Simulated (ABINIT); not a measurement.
Two runs on BN (P6_3/mmc).

```
B N
1.0
     2.50399    0.00000    0.00000
    -1.25199    2.16852    0.00000
     0.00000    0.00000    6.66120
B N
2 2
Direct
  0.33333 0.66667 0.25000
  0.66667 0.33333 0.75000
  0.33333 0.66667 0.75000
  0.66667 0.33333 0.25000
```

The cell and positions come from the Crystallography Open Database and are kept as given unless a step says otherwise.

The first (ABINIT, G0W0 on PBE, norm-conserving files, 6×6×2 mesh, 102 bands, screening to 163.3 eV, Godby-Needs plasmon pole) moved the gap on the mesh from 4.31 eV to 5.62 eV.

Question: What gap does the second give (ABINIT, evGW on PBE, norm-conserving files, 6×6×2 mesh, 102 bands, screening to 163.3 eV, Godby-Needs plasmon pole, carried to self-consistency)?

6.29 eV, that is +0.67 eV from the first. Updating W too weakens the screening and widens the gap further.

The 6×6×2 mesh is coarse for this cell, which bears on the long-range parts of exchange and screening.

In the updated screening the q = 0 part is built from Kohn-Sham bands under a rigid shift, the other q from the quasiparticle levels.

Wall times in the study that this comes from, which may hold more runs than are used here (ABINIT, PBE, BN, 4 atoms, cutoff 36 Ha), all on 8 MPI ranks of Arm Neoverse V1, shared host:

| run | k-mesh | bands | screening cutoff | frequencies | runs | wall time |
| --- | --- | --- | --- | --- | --- | --- |
| SCF | 9×9×4 | – | – | – | 1 | 7.9 s |
| states at fixed density | 6×6×2 | 110 | – | – | 1 | 27 s |
| screening | 6×6×2 | 102 | 6 Ha | plasmon pole | 1 | 15 s |
| G0W0 self-energy | 6×6×2 | 102 | 6 Ha | plasmon pole | 1 | 7.9 s |
| screening, one cycle | 6×6×2 | 102 | 6 Ha | plasmon pole | 6 | 3.7 to 14 s each |
| evGW self-energy, one cycle | 6×6×2 | 102 | 6 Ha | plasmon pole | 3 | 2.7 min each |

Each time is that of one step. Some steps read the files of earlier runs, which need not all be listed here.

[Paths, hosts, dates, memory and timing lines, banners, echoed tables and standing remarks are left out of the program output.]

[Logs are printed without paths, hosts, clocks, repeated set-up lines and the standing remarks that a program may print on its own settings, such as how far it seeks lower states.]

[Runs of the session that timed out or met a known fault of the program may be left out.]

[Hosts, paths, dates, database ids (printed as entryN), source tags and the programs' standing remarks are cut or masked in the printed files.]

[G0W0 gaps are taken among the corrected bands and points alone; a level outside them can change the order at an edge.]

[Where the unnamed code stands beside ABINIT at settings called matched, ABINIT's density can come from a denser mesh and the files from another edition; pairs whose starting gaps differed by over 0.03 eV were left out, so agreement reads better than it is.]
